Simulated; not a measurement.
**Collinear magnetic orders of EuAl2Ga2**

A self-consistent run ends on one state, which hangs on the start. Several orders of EuAl2Ga2 are therefore started and their energies compared.

Main program and level: unnamed code; PBE with U = 7.8 eV on Eu f; plane-wave spin-polarised DFT, collinear, default PAW files, self-consistent single point.

## 1. The starting structure

Symmetry: I4/mmm, No. 139, tetragonal system. Conventional cell: a = 4.272 Å, b = 4.272 Å, c = 10.961 Å, α = 90.00°, β = 90.00°, γ = 90.00°. Eu has 8 Ga at 3.27 Å and 8 Al at 3.47 Å nearest. Nearest to Al lie 4 Ga at 2.60 Å and 4 Al at 3.02 Å and 4 Eu at 3.47 Å. Nearest to Ga lie 1 Ga at 2.50 Å and 4 Al at 2.60 Å and 4 Eu at 3.27 Å. Farther neighbours are not listed.

## 2. Order 1, typed as ferro +

The density is converged from the given moments; the state reached depends on that start.

All moments start parallel, the simplest order.

input.yaml reads:

```yaml
crystal:
  lattice:
    - [-2.1361520742, 2.1361520742, 5.4806055178]
    - [2.1361520742, -2.1361520742, 5.4806055178]
    - [2.1361520742, 2.1361520742, -5.4806055178]
  atoms:
    - { symbol: Eu, position: [0.0, 0.0, 0.0], spin: 7.0 }
    - { symbol: Al, position: [0.75, 0.25, 0.5] }
    - { symbol: Al, position: [0.25, 0.75, 0.5] }
    - { symbol: Ga, position: [0.61412168, 0.61412168, 0.0] }
    - { symbol: Ga, position: [0.38587832, 0.38587832, 0.0] }
magnetization:
  spin_polarized: true
kpoints:
  mp_grid: { grid: [12, 12, 12] }
hamiltonian:
  xc: pbe
  hubbard:
    sites: [{ species: Eu, l: f, u_eff: 7.8 }]
    projectors: ortho-atomic
scf:
  occupations: { method: fermi_dirac, width: 0.15 }
  lower_state_search: "off"
checkpoint:
  write: ground.run
  compress: false
  write_wavefunctions: false
  write_every: 100000
```

On the command line:

```sh
$ dft run input.yaml --threads 4 --pin off --max-ram 8192MiB --backend cpu --events-out ev --progress --plain --runs-dir out
```

Numbers of over 12 decimals in the logs are rounded to 6 here.

Output:

```text
basis.fft_grid_basis auto: the FFT boxes are laid along the combinations [[1, 0, 1], [0, 1, 1], [0, 0, 1]] of the cell's own vectors, 4.272, 4.272 and 6.258 Å long. The dense box has 30×30×45 points. Along the cell's own vectors, as sized, it would have 45×45×45, 2.25 times as many. Of the 16 symmetry operations that the crystal satisfies within crystal.symmetry.tolerance (time reversal apart; of a slab, those that k [...]
band count auto-derived: 35, from the close of a first SCF at 34 (N_el = 49.0; filled up to band 25; 34 by the electrons, moments and atoms)
Engine: dft, aarch64-unknown-linux-gnu
Pseudopotentials: kind: paw
Pseudopotential: Eu, paw, valence charge 17, recommended cutoff 420 eV (normal), Eu.paw
Pseudopotential: Al, paw, valence charge 3, recommended cutoff 420 eV (normal), Al.paw
Pseudopotential: Ga, paw, valence charge 13, recommended cutoff 420 eV (normal), Ga.paw
Functional definition: PBE
  parameter kappa = 0.804
  parameter beta = 0.066725
  exchange = pbe_x(kappa = kappa, mu = beta*pi^2/3)
  correlation = pbe_c(beta = beta)
Crystal: 5 atoms, lattice volume = 100.035 Å³
Basis set: ecut = 420 eV, 1971 PW (Γ), FFT grids on a1+a3, a2+a3, a3
Bands: 34, of which v1, the nominal top of the filled ones, is band 25 counted from 1 (24 counted from 0)
Symmetry: 16 space group operations
Space group: I4/mmm (ITA 139), of the structure as read, at distance tolerance 4.6e-5 Å
Magnetic group: BNS 139.531 (UNI 1191), of the structure as read, at distance tolerance 4.6e-5 Å
k-points: 163 of 1728
Non-local potential: Eu, projectors of the file, l = 0: 3, l = 1: 2, l = 2: 2, l = 3: 3
Non-local potential: Al, projectors of the file, l = 0: 2, l = 1: 2, l = 2: 1
Non-local potential: Ga, projectors of the file, l = 0: 2, l = 1: 2, l = 2: 3, l = 3: 1
PAW form: soft (Blöchl's): semilocal exchange-correlation on the pseudo side does not see the compensation charge
PAW one-centre angular grid: Eu, 590 points (default); XC on 64 Gauss nodes
PAW one-centre angular grid: Al, 110 points (default); XC on 64 Gauss nodes
PAW one-centre angular grid: Ga, 590 points (default); XC on 64 Gauss nodes
Initial density: superposition of atomic densities (chi_scale 0.1, normalization cell)
Starting moments: Σ|m| = 7 μB on 1 of 5 sites
Initial wavefunctions: pseudopotential atomic-orbital guess
Functional: x = pbe(κ = 0.804, μ = 0.219515), c = pbe(β = 0.066725)
SCF iter   1: F=—  HF=-17407.473473 eV  |F-HF|=—  |Δ(HF+E_count)|=         —  Δρ=2.05e-1 (↑2.05e-1 ↓1.56e-1)  dr2=3.10e0  dr2_m=2.95e1  M=7.405 μB ∫|m|=7.593 μB  β_m=1.00  ethr=3.10e-3  ⟨swp⟩=6.2  Hψ=50339  notcnv=0
preconditioner: auto → Kerker (q_TF=auto, 2.422 Å⁻¹)  [metal: Δε(μ)=0.003 eV  Ē_g=13.906 eV  σ=0.150 eV  W_gap=0.01  n_scr=32 (ndim 8)  ℏωp=25.5 eV  f_vac=0.000  D(μ)=1.67/eV (n_scr^D=10)]
spin=Collinear: Kerker preconditioning applied to the charge; magnetization (m = ρ↑ − ρ↓) channel mixes plain (no charge-response kernel on spin).
SCF iter   2: F=—  HF=-17400.432193 eV  |F-HF|=—  |Δ(HF+E_count)|=    7.04e0  Δρ=3.71e-2 (↑3.71e-2 ↓1.81e-2)  dr2=8.68e-1  dr2_m=5.59e-1  M=7.184 μB ∫|m|=7.397 μB  β_m=1.00  ethr=3.10e-3  ⟨swp⟩=3.2  Hψ=29942  notcnv=0  defer=529
SCF iter   3: F=—  HF=-17402.864303 eV  |F-HF|=—  |Δ(HF+E_count)|=    2.43e0  Δρ=8.98e-3 (↑8.98e-3 ↓6.31e-3)  dr2=1.86e-1  dr2_m=7.61e-3  M=7.117 μB ∫|m|=7.305 μB  β_m=1.00  ethr=1.77e-3  ⟨swp⟩=3.3  Hψ=21154  notcnv=0  defer=524
SCF iter   4: F=—  HF=-17406.011752 eV  |F-HF|=—  |Δ(HF+E_count)|=    3.15e0  Δρ=6.40e-3 (↑6.40e-3 ↓2.83e-3)  dr2=1.84e-2  dr2_m=1.52e-2  M=7.093 μB ∫|m|=7.265 μB  β_m=0.30  ethr=3.79e-4  ⟨swp⟩=2.8  Hψ=22696  notcnv=0  defer=513
SCF iter   5: F=—  HF=-17407.813940 eV  |F-HF|=—  |Δ(HF+E_count)|=    1.80e0  Δρ=4.56e-3 (↑1.96e-3 ↓4.56e-3)  dr2=8.11e-3  dr2_m=8.60e-3  M=7.098 μB ∫|m|=7.265 μB  β_m=1.00  ethr=3.76e-5  ⟨swp⟩=2.5  Hψ=24343  notcnv=0  defer=476
SCF iter   6: F=—  HF=-17408.536019 eV  |F-HF|=—  |Δ(HF+E_count)|=   7.22e-1  Δρ=2.00e-3 (↑1.21e-3 ↓2.00e-3)  dr2=2.70e-3  dr2_m=1.47e-3  M=7.095 μB ∫|m|=7.256 μB  β_m=1.00  ethr=1.65e-5  ⟨swp⟩=2.2  Hψ=20445  notcnv=0  defer=470
SCF iter   7: F=—  HF=-17408.942908 eV  |F-HF|=—  |Δ(HF+E_count)|=   4.07e-1  Δρ=1.69e-3 (↑1.69e-3 ↓8.73e-4)  dr2=8.85e-4  dr2_m=1.44e-3  M=7.092 μB ∫|m|=7.253 μB  β_m=0.30  ethr=5.51e-6  ⟨swp⟩=2.5  Hψ=21553  notcnv=0  defer=458
SCF iter   8: F=—  HF=-17409.086757 eV  |F-HF|=—  |Δ(HF+E_count)|=   1.44e-1  Δρ=1.12e-3 (↑6.42e-4 ↓1.12e-3)  dr2=4.16e-4  dr2_m=6.08e-4  M=7.095 μB ∫|m|=7.255 μB  β_m=1.00  ethr=1.81e-6  ⟨swp⟩=2.2  Hψ=20126  notcnv=0  defer=446
SCF iter   9: F=—  HF=-17409.159495 eV  |F-HF|=—  |Δ(HF+E_count)|=   7.27e-2  Δρ=1.66e-3 (↑1.66e-3 ↓1.88e-4)  dr2=1.72e-3  dr2_m=7.50e-4  M=7.093 μB ∫|m|=7.253 μB  β_m=0.30  ethr=8.48e-7  ⟨swp⟩=2.6  Hψ=21935  notcnv=0  defer=440
SCF iter  10: F=—  HF=-17409.191875 eV  |F-HF|=—  |Δ(HF+E_count)|=   3.24e-2  Δρ=6.33e-4 (↑6.33e-4 ↓3.31e-4)  dr2=7.03e-5  dr2_m=2.10e-4  M=7.095 μB ∫|m|=7.255 μB  β_m=1.00  ethr=8.48e-7  ⟨swp⟩=2.0  Hψ=19012  notcnv=0  defer=436
[...]
SCF iter  12: F=—  HF=-17409.217572 eV  |F-HF|=—  |Δ(HF+E_count)|=   7.75e-3  Δρ=9.91e-5 (↑5.56e-5 ↓9.91e-5)  dr2=4.16e-6  dr2_m=4.88e-6  M=7.096 μB ∫|m|=7.256 μB  β_m=0.30  ethr=4.69e-9  ⟨swp⟩=3.2  Hψ=27107  notcnv=0  defer=431
Mixer restart at iter 12: flushing history
spin-set hold released at iteration 12 (settled: charge residual and site-moment steps within their bounds): the magnetisation degrees of freedom join the quasi-Newton model from the next iteration; the mixer history was flushed
SCF iter  13: F=—  HF=-17409.221362 eV  |F-HF|=—  |Δ(HF+E_count)|=   3.79e-3  Δρ=1.33e-4 (↑8.55e-5 ↓1.33e-4)  dr2=3.63e-6  dr2_m=1.05e-5  M=7.096 μB ∫|m|=7.256 μB  β_m=0.65  ethr=4.69e-9  ⟨swp⟩=3.0  Hψ=22857  notcnv=0  defer=427
SCF iter  14: F=—  HF=-17409.225214 eV  |F-HF|=—  |Δ(HF+E_count)|=   3.85e-3  Δρ=1.48e-4 (↑1.48e-4 ↓7.88e-5)  dr2=3.76e-6  dr2_m=1.17e-5  M=7.096 μB ∫|m|=7.255 μB  β_m=0.80  ethr=4.69e-9  ⟨swp⟩=3.1  Hψ=27449  notcnv=0  defer=424
SCF iter  15: F=—  HF=-17409.225218 eV  |F-HF|=—  |Δ(HF+E_count)|=   3.76e-6  Δρ=3.23e-5 (↑3.23e-5 ↓2.46e-5)  dr2=2.28e-6  dr2_m=1.16e-7  M=7.096 μB ∫|m|=7.255 μB  β_m=0.72  ethr=4.69e-9  ⟨swp⟩=2.0  Hψ=18960  notcnv=0  defer=424
SCF iter  16: F=—  HF=-17409.225217 eV  |F-HF|=—  |Δ(HF+E_count)|=   1.47e-6  Δρ=1.53e-5 (↑1.53e-5 ↓6.71e-6)  dr2=8.05e-8  dr2_m=1.08e-7  M=7.096 μB ∫|m|=7.255 μB  β_m=0.74  ethr=2.04e-10  ⟨swp⟩=9.6  Hψ=53412  notcnv=0
SCF iter  17: F=-17409.225217 eV  HF=-17409.225217 eV  |F-HF|=4.47e-9  |Δ(HF+E_count)|=   3.76e-8  Δρ=5.17e-6 (↑5.17e-6 ↓2.60e-6)  dr2=1.02e-8  dr2_m=1.33e-8  M=7.096 μB ∫|m|=7.255 μB  ethr=1.64e-10  ⟨swp⟩=3.1  Hψ=23307  notcnv=0
SCF 1, on 34 bands, converged in 17 iterations: F = -17409.225217 eV; the run's SCF on all bands comes behind
  greatest PAW one-centre occupation: 1.000 electrons in one spin orbital (limit 2), on the Eu atom at site 0 (counted from 0), in its partial waves of l = 0
The result of the SCF on 34 bands, without forces or a stress, told ahead of the SCF on all bands, whose result is the run's:
SCF converged after 17 iterations
Magnetization: 7.0959 μB (28.0479 up, 20.9521 down)
Absolute magnetization: 7.2552 μB (∫|ρ↑−ρ↓|, with the PAW one-centre terms)
Spin contamination: 0.0952 ħ² per cell (⟨S²⟩ above its minimum at these occupations)
Per-site moments (μB) at R_I (Å): [(6.950296, 1.348760), (-0.012539, 1.074199), (-0.012539, 1.074199), (-0.00918536, 1.032002), (-0.00918536, 1.032002)]
Free energy (F): -17409.225217 eV
Harris-Foulkes:  -17409.225217 eV  (|F-HF|=4.47e-9)
Internal energy: -17409.107377 eV  (E = F + TS)
E sigma→0 (E₀):  -17409.166297 eV
Entropy (-TS):   -0.117839 eV (-23.568 meV/atom)
Fermi energy:    10.291349 eV
--- Per-component energies (eV) ---
  E_band       = -59.363432
  E_kinetic    = 629.978790
  E_local      = -6234.561868  (includes V_loc(G=0)·N_el)
  E_nonlocal   = 1344.850952
  E_hartree    = 2826.007428
  E_xc         = -396.787872
  E_vxc        = -379.355289  (∫ρ·V_xc dr)
  E_hubbard    = 0.233970  (on-site DFT+U / exact-exchange correction)
  E_vhub       = -26.655278  (the Hubbard potential's part of the band-sum identity)
  E_paw        = -11297.657260  (= ΣΔE_a)
  E_vpaw       = -1045.639333  (= ΣTr[D̂ρ^β])
  E_aug_tail   = -0.000225  (compensation charges beyond the density's cutoff)
  E_ewald      = -4281.171291
  E_smearing   = -0.117839  (= −TS)
  E_closure    = 0.000000  (closes the sum)
  Σ components = -17409.225217   (vs F -17409.225217, Δ=0.00e0)
--- Band table (eV; the first three rows and the last of 326) ---
  k-point 0 ↑: bands = [... 21 lower, 7.5395, 7.5790, 7.5804, 7.8963, 7.8963, 9.8188, 9.9093, 10.8126, ... 5 higher]
  k-point 1 ↑: bands = [... 21 lower, 7.5365, 7.5432, 7.5820, 7.6584, 7.8904, 9.4206, 10.0477, 10.5458, ... 5 higher]
  k-point 2 ↑: bands = [... 21 lower, 7.5280, 7.5613, 7.5850, 7.5874, 7.8542, 8.8119, 8.9396, 11.9016, ... 5 higher]
  k-point 162 ↓: bands = [... 21 lower, 11.2156, 11.2156, 11.4808, 13.1129, 13.4939, 14.6501, 14.6501, 14.7160, ... 5 higher]
Bands: 35, of which v1, the nominal top of the filled ones, is band 25 counted from 1 (24 counted from 0)
Initial density: handed on by an earlier stage of this run
Starting moments: Σ|m| = 7 μB on 1 of 5 sites; this step starts from the density that it was given
iter 1 solved again at ethr=1.08e-7 eV; its pass at ethr=3.10e-3 eV (dr2=5.29e-5 eV) is discarded
SCF iter   1: F=—  HF=-17409.225217 eV  |F-HF|=—  |Δ(HF+E_count)|=         —  Δρ=5.13e-6 (↑5.13e-6 ↓2.62e-6)  dr2=9.61e-9  dr2_m=1.33e-8  M=7.096 μB ∫|m|=7.255 μB  β_m=0.30  ethr=1.08e-7  ⟨swp⟩=3.8  Hψ=91907  notcnv=0
eigensolver tolerance schedule: the retry pair's looser diagonalisation over-reported the residual by 5502.79 of it (diagonalisation noise at 0.24 of the residual, at the tolerance the schedule requests for it); recorded, not acted on — ethr = c·dr2/N_el stays at c = 1.0e-1
preconditioner: auto → Kerker (q_TF=auto, 2.422 Å⁻¹)  [metal: Δε(μ)=0.008 eV  Ē_g=14.606 eV  σ=0.150 eV  W_gap=0.01  n_scr=32 (ndim 8)  ℏωp=25.5 eV  f_vac=0.000  D(μ)=1.57/eV (n_scr^D=10)]
spin=Collinear: Kerker preconditioning applied to the charge; magnetization (m = ρ↑ − ρ↓) channel mixes plain (no charge-response kernel on spin).
SCF iter   2: F=-17409.225217 eV  HF=-17409.225217 eV  |F-HF|=2.70e-9  |Δ(HF+E_count)|=   5.13e-8  Δρ=2.68e-6 (↑2.68e-6 ↓2.00e-6)  dr2=2.46e-9  dr2_m=4.82e-9  M=7.096 μB ∫|m|=7.255 μB  ethr=1.96e-11  ⟨swp⟩=9.4  Hψ=49047  notcnv=0
SCF 2 converged in 2 iterations: F = -17409.225217 eV  dr2 = 2.46e-9
SCF converged after 19 iterations (17 of them on 34 bands)
Magnetization: 7.0959 μB (28.0479 up, 20.9521 down)
Absolute magnetization: 7.2552 μB (∫|ρ↑−ρ↓|, with the PAW one-centre terms)
Spin contamination: 0.0952 ħ² per cell (⟨S²⟩ above its minimum at these occupations)
Per-site moments (μB) at R_I (Å): [(6.950304, 1.348760), (-0.012539, 1.074199), (-0.012539, 1.074199), (-0.00918562, 1.032002), (-0.00918562, 1.032002)]
Free energy (F): -17409.225217 eV
Harris-Foulkes:  -17409.225217 eV  (|F-HF|=2.70e-9)
Internal energy: -17409.107377 eV  (E = F + TS)
E sigma→0 (E₀):  -17409.166297 eV
Entropy (-TS):   -0.117839 eV (-23.568 meV/atom)
Fermi energy:    10.291348 eV
--- Per-component energies (eV) ---
  E_band       = -59.364268
  E_kinetic    = 629.978823
  E_local      = -6234.564564  (includes V_loc(G=0)·N_el)
  E_nonlocal   = 1344.851752
  E_hartree    = 2826.009476
  E_xc         = -396.787843
  E_vxc        = -379.355244  (∫ρ·V_xc dr)
  E_hubbard    = 0.233954  (on-site DFT+U / exact-exchange correction)
  E_vhub       = -26.655288  (the Hubbard potential's part of the band-sum identity)
  E_paw        = -11297.657460  (= ΣΔE_a)
  E_vpaw       = -1045.639826  (= ΣTr[D̂ρ^β])
  E_aug_tail   = -0.000225  (compensation charges beyond the density's cutoff)
  E_ewald      = -4281.171291
  E_smearing   = -0.117839  (= −TS)
  E_closure    = 0.000000  (closes the sum)
  Σ components = -17409.225217   (vs F -17409.225217, Δ=0.00e0)
--- Band table (eV; the first three rows and the last of 326) ---
  k-point 0 ↑: bands = [... 21 lower, 7.5394, 7.5789, 7.5803, 7.8963, 7.8963, 9.8188, 9.9093, 10.8126, ... 6 higher]
  k-point 1 ↑: bands = [... 21 lower, 7.5364, 7.5431, 7.5819, 7.6583, 7.8904, 9.4206, 10.0477, 10.5458, ... 6 higher]
  k-point 2 ↑: bands = [... 21 lower, 7.5279, 7.5612, 7.5849, 7.5873, 7.8542, 8.8119, 8.9396, 11.9016, ... 6 higher]
  k-point 162 ↓: bands = [... 21 lower, 11.2156, 11.2156, 11.4808, 13.1129, 13.4939, 14.6501, 14.6501, 14.7160, ... 6 higher]
Occupation matrices written to <dir>
```

It took 43 s on 4 threads of Arm Neoverse V2, shared host; peak memory 1.2 GiB.

Site moment by atom:

| atom | site moment (μB) |
| --- | --- |
| Eu1 | 6.95 |
| Al2 | -0.01 |
| Al3 | -0.01 |
| Ga4 | -0.01 |
| Ga5 | -0.01 |

The run ends ferromagnetic, with moments up to 6.95 μB.

## 3. Start 2: antiferro q=(0,0,1/2) +−

Wavevectors q are in fractions of the reciprocal vectors of the first cell as typed.

Opposed moments come next; the k mesh has the same density, so that energies compare.

This order needs a doubled cell of 10 atoms.

input.yaml, the sections that differ from step 2:

```yaml
crystal:
  lattice:
    - [-2.1361520742, 2.1361520742, 5.4806055178]
    - [2.1361520742, -2.1361520742, 5.4806055178]
    - [4.2723041484, 4.2723041484, -10.9612110356]
  atoms:
    - { symbol: Eu, position: [0.0, 0.0, 0.0], spin: 7.0 }
    - { symbol: Eu, position: [0.0, 0.0, 0.5], spin: -7.0 }
    - { symbol: Al, position: [0.75, 0.25, 0.25] }
    - { symbol: Al, position: [0.75, 0.25, 0.75] }
    - { symbol: Al, position: [0.25, 0.75, 0.25] }
    - { symbol: Al, position: [0.25, 0.75, 0.75] }
    - { symbol: Ga, position: [0.61412168, 0.61412168, 0.0] }
    - { symbol: Ga, position: [0.61412168, 0.61412168, 0.5] }
    - { symbol: Ga, position: [0.38587832, 0.38587832, 0.0] }
    - { symbol: Ga, position: [0.38587832, 0.38587832, 0.5] }
kpoints:
  mp_grid: { grid: [12, 12, 6] }
# magnetization, hamiltonian, scf, checkpoint: as in step 2
```

Output:

```text
[...]
Crystal: 10 atoms, lattice volume = 200.070 Å³
Basis set: ecut = 420 eV, 3937 PW (Γ)
Bands: 68, of which v1, the nominal top of the filled ones, is band 49 counted from 1 (48 counted from 0)
Symmetry: 8 space group operations
[...]
k-points: 154 of 864
[...]
Starting moments: Σ|m| = 14 μB on 2 of 10 sites
Starting magnetic order: antiferromagnet; a translation exchanges its spin sublattices: spin-degenerate at every k-point
[...]
SCF iter   1: F=—  HF=-34815.015424 eV  |F-HF|=—  |Δ(HF+E_count)|=         —  Δρ=1.82e-1 (↑1.82e-1 ↓1.82e-1)  dr2=6.22e0  dr2_m=5.91e1  M=0.000 μB ∫|m|=15.055 μB  β_m=1.00  ethr=3.10e-3  ⟨swp⟩=6.6  Hψ=49408  notcnv=0  defer=30
[...]
SCF iter  17: F=-34818.445291 eV  HF=-34818.445291 eV  |F-HF|=6.89e-9  |Δ(HF+E_count)|=   1.22e-7  Δρ=3.65e-6 (↑3.65e-6 ↓3.65e-6)  dr2=1.13e-8  dr2_m=2.25e-8  M=0.000 μB ∫|m|=14.405 μB  ethr=9.78e-11  ⟨swp⟩=3.2  Hψ=20843  notcnv=0
SCF 1, on 68 bands, converged in 17 iterations: F = -34818.445291 eV; the run's SCF on all bands comes behind
[...]
SCF converged after 17 iterations
Magnetization: 0.0000 μB (49.0000 up, 49.0000 down)
Absolute magnetization: 14.4087 μB (∫|ρ↑−ρ↓|, with the PAW one-centre terms)
[...]
Per-site moments (μB) at R_I (Å): [(6.946558, 1.348760), (-6.946558, 1.348760), (-1.233938665463795e-18, 1.074199), (-1.778271035736745e-16, 1.074199), (-1.546031303410159e-16, 1.074199), (-1.9147165147096253e-16, 1.074199), (1.6810676414700676e-5, 1.032002), (-1.6810676414774835e-5, 1.032002), (1.6810676415004808e-5, 1.032002), (-1.681067641518004e-5, 1.032002)]
Free energy (F): -34818.445291 eV
[...]
Internal energy: -34818.207763 eV  (E = F + TS)
E sigma→0 (E₀):  -34818.326527 eV
Entropy (-TS):   -0.237528 eV (-23.753 meV/atom)
Fermi energy:    10.292251 eV
[...]
--- Band table (eV; the first three rows and the last of 308) ---
  k-point 0 ↑: bands = [... 45 lower, 7.9371, 8.0698, 9.7004, 10.1072, 10.6916, 10.7728, 10.7819, 10.9779, ... 15 higher]
  k-point 1 ↑: bands = [... 45 lower, 7.9851, 7.9875, 9.5471, 10.0365, 10.4752, 11.0523, 11.2906, 11.4066, ... 15 higher]
  k-point 2 ↑: bands = [... 45 lower, 7.8698, 8.1465, 8.9232, 8.9397, 11.0941, 11.9166, 11.9319, 12.1534, ... 15 higher]
  k-point 153 ↓: bands = [... 45 lower, 8.8826, 8.9204, 9.1079, 9.2017, 10.5302, 10.7799, 11.2651, 11.7145, ... 15 higher]
Bands: 70, of which v1, the nominal top of the filled ones, is band 49 counted from 1 (48 counted from 0)
[...]
SCF iter   3: F=-34818.445291 eV  HF=-34818.445291 eV  |F-HF|=2.91e-10  |Δ(HF+E_count)|=   9.60e-9  Δρ=8.83e-7 (↑8.83e-7 ↓8.83e-7)  dr2=1.04e-9  dr2_m=1.33e-9  M=0.000 μB ∫|m|=14.405 μB  ethr=3.70e-12  ⟨swp⟩=2.1  Hψ=32403  notcnv=0
SCF 2 converged in 3 iterations: F = -34818.445291 eV  dr2 = 1.04e-9
SCF converged after 20 iterations (17 of them on 68 bands)
Magnetization: 0.0000 μB (49.0000 up, 49.0000 down)
Absolute magnetization: 14.4088 μB (∫|ρ↑−ρ↓|, with the PAW one-centre terms)
[...]
Per-site moments (μB) at R_I (Å): [(6.946566, 1.348760), (-6.946566, 1.348760), (-1.7778897313237522e-16, 1.074199), (-7.122453610507538e-17, 1.074199), (-1.485371503664649e-16, 1.074199), (-1.238534937964428e-16, 1.074199), (1.685121762885192e-5, 1.032002), (-1.6851217628813843e-5, 1.032002), (1.6851217629444232e-5, 1.032002), (-1.685121762918584e-5, 1.032002)]
Free energy (F): -34818.445291 eV
[...]
Internal energy: -34818.207763 eV  (E = F + TS)
E sigma→0 (E₀):  -34818.326527 eV
Entropy (-TS):   -0.237528 eV (-23.753 meV/atom)
Fermi energy:    10.292251 eV
[...]
--- Band table (eV; the first three rows and the last of 308) ---
  k-point 0 ↑: bands = [... 45 lower, 7.9371, 8.0698, 9.7004, 10.1072, 10.6916, 10.7728, 10.7819, 10.9779, ... 17 higher]
  k-point 1 ↑: bands = [... 45 lower, 7.9851, 7.9875, 9.5471, 10.0365, 10.4752, 11.0523, 11.2906, 11.4066, ... 17 higher]
  k-point 2 ↑: bands = [... 45 lower, 7.8698, 8.1465, 8.9232, 8.9397, 11.0941, 11.9166, 11.9319, 12.1534, ... 17 higher]
  k-point 153 ↓: bands = [... 45 lower, 8.8826, 8.9204, 9.1078, 9.2017, 10.5302, 10.7799, 11.2651, 11.7145, ... 17 higher]
Occupation matrices written to <dir>
```

Wall time 1.7 min (4 threads); peak memory 3.3 GiB.

Site moment by atom:

```csv
atom,site moment (μB)
Eu1,6.95
Eu2,-6.95
Al3,0.00
Al4,0.00
Al5,0.00
Al6,0.00
Ga7,0.00
Ga8,0.00
Ga9,0.00
Ga10,0.00
```

The run ends antiferromagnetic, with moments up to 6.95 μB, 0.514 meV an atom above the first run in free energy.

(Continued in part 2 of 2.)

[Logs and program files are shortened in this print: banners, set-up blocks, solver, clock and traceback lines can be left out without a mark of their own.]

[Logs are printed without paths, hosts, clocks, repeated set-up lines and the standing remarks that a program may print on its own settings, such as how far it seeks lower states.]

[Hosts, paths, dates, database ids (printed as entryN), source tags and the programs' standing remarks are cut or masked in the printed files.]

[Where a cell is said to come from a database of computed structures, the database is the Materials Project.]
